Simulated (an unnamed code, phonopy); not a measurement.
# RbCl: free energy at 300 K against volume, fitted and tested on a withheld row

The database entry behind the starting cell differs from later determinations by our own check (about 0.5 % short), so it need not match the best structure at ambient conditions.

System: RbCl, 1 Rb and 1 Cl in the cell, space group Fm-3m. From the study “Quasi-harmonic thermodynamics of RbCl (Fm-3m)”.

Method: DFT LDA, scalar-relativistic, plane waves, PAW (unnamed code).

Results; the value marked ? is withheld:

| volume (Å³/atom) | free energy at 300 K (meV/atom) |
| --- | --- |
| 32.433 | 4.04 |
| 32.922 | 2.77 |
| 33.522 | ? |
| 34.08 | 3.13 |
| 34.648 | 4.80 |

**Question.** Fit the rows given and predict the free energy at 300 K at volume = 33.522 Å³/atom.

**Law.** Energy against volume follows the Birch–Murnaghan form, which is a polynomial in the Eulerian strain: second order (which fixes B′ at 4), a parabola in t = (V/33.522)^(−2/3) − 1. In symbols, E = c0 + c1 t + c2 t², with free energy at 300 K in meV/atom.

**Fit.** Least squares on 4 rows gives c0 = 2.4075, c1 = -19.5015 and c2 = 4157.97.

| volume (Å³/atom) | t | computed | fit | computed − fit |
| --- | --- | --- | --- | --- |
| 32.433 | 0.022261 | 4.04 | 4.034 | 0.006 |
| 32.922 | 0.012113 | 2.77 | 2.781 | -0.011 |
| 34.08 | -0.010945 | 3.13 | 3.119 | 0.011 |
| 34.648 | -0.021785 | 4.80 | 4.806 | -0.006 |

The slope vanishes at t = 0.002345, so the minimum lies at V = 33.522 × (1 + t)^(−3/2) = 33.4 Å³/atom. There B = V d²E/dV² = (4/9)(1 + t)² (d²E/dt²) / V = 17.8 GPa.

**Prediction.** At volume = 33.522 Å³/atom, t = 0, so the law predicts 2.408 meV/atom. The computed value is 2.41 meV/atom, within one unit of its last digit of the prediction. The row lies between fitted rows, so this is an interpolation.

Wall times in the study that this comes from, which may hold more runs than are used here (unnamed code, LDA, RbCl, 2 atoms), all on 8 threads of Arm Neoverse V2, shared host:

| run | k-mesh | cutoff | q-mesh | wall time |
| --- | --- | --- | --- | --- |
| SCF | 6×6×6 | 420 eV | – | 0.33 s |
| cell relaxation | 6×6×6 | 420 eV | – | 1.5 s |
| cell relaxation | 8×8×8 | 420 eV | – | 0.74 s |
| cell relaxation | 8×8×8 | 550 eV | – | 0.93 s |
| DFPT phonons and thermal expansion | 8×8×8 | 550 eV | 4×4×4 | 6.5 min |

[Hosts, paths, dates, database ids (printed as entryN), source tags and the programs' standing remarks are cut or masked in the printed files.]

[A step with changed settings may run another functional than the one named; its input shows which.]
